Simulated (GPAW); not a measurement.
Planning a run of GPAW 26.7.0 on Cs2InAgCl6 (Fm-3m). The input:

```python
import json
import numpy as np
from gpaw.mpi import world
from ase import Atoms
from gpaw import GPAW, PW, FermiDirac

atoms = Atoms(['Cs', 'Cs', 'In', 'Ag', 'Cl', 'Cl', 'Cl', 'Cl', 'Cl', 'Cl'],
    cell=[[0.0000000000, 5.2345000000, 5.2345000000],
      [5.2345000000, 0.0000000000, 5.2345000000],
      [5.2345000000, 5.2345000000, 0.0000000000]],
    scaled_positions=[[0.2500000000, 0.2500000000, 0.2500000000],
      [0.7500000000, 0.7500000000, 0.7500000000],
      [0.0000000000, 0.0000000000, 0.0000000000],
      [0.5000000000, 0.5000000000, 0.5000000000],
      [0.7602100000, 0.2397900000, 0.2397900000],
      [0.2397900000, 0.7602100000, 0.2397900000],
      [0.2397900000, 0.7602100000, 0.7602100000],
      [0.7602100000, 0.2397900000, 0.7602100000],
      [0.2397900000, 0.2397900000, 0.7602100000],
      [0.7602100000, 0.7602100000, 0.2397900000]],
    pbc=(True, True, True))
calc = GPAW(mode=PW(450),
    xc='LDA',
    kpts={'size': (4, 4, 4), 'gamma': True},
    occupations=FermiDirac(0.001),
    nbands=-11,
    convergence={'density': 1e-6, 'bands': -3},
    maxiter=100,
    txt='gs.txt')
atoms.calc = calc
res = {'energy': atoms.get_potential_energy()}
kpts = calc.get_ibz_k_points()
res['kpts'] = kpts
res['eigenvalues'] = [calc.get_eigenvalues(kpt=k) for k in range(len(kpts))]
res['n_electrons'] = calc.get_number_of_electrons()
calc.write('gs.gpw')

if world.rank == 0:
    with open('result.json', 'w') as f:
        json.dump(res, f, default=lambda x: x.tolist())
```

```sh
mpirun -n 8 gpaw python run.py
```

Estimate wall time and host memory on 8 MPI ranks of Intel Xeon Platinum 8259CL at 2.50GHz (Skylake/Cascade Lake), shared host.

It took 42 s; on shared hardware allow 21 s to 84 s. Peak host memory was 2.2 GiB.

[Paths, hosts, dates, memory and timing lines, banners, echoed tables and standing remarks are left out of the program output.]

[Logs are printed without paths, hosts, clocks, repeated set-up lines and the standing remarks that a program may print on its own settings, such as how far it seeks lower states.]

[Runs of the session that timed out or met a known fault of the program may be left out.]

[Hosts, paths, dates, database ids (printed as entryN), source tags and the programs' standing remarks are cut or masked in the printed files.]
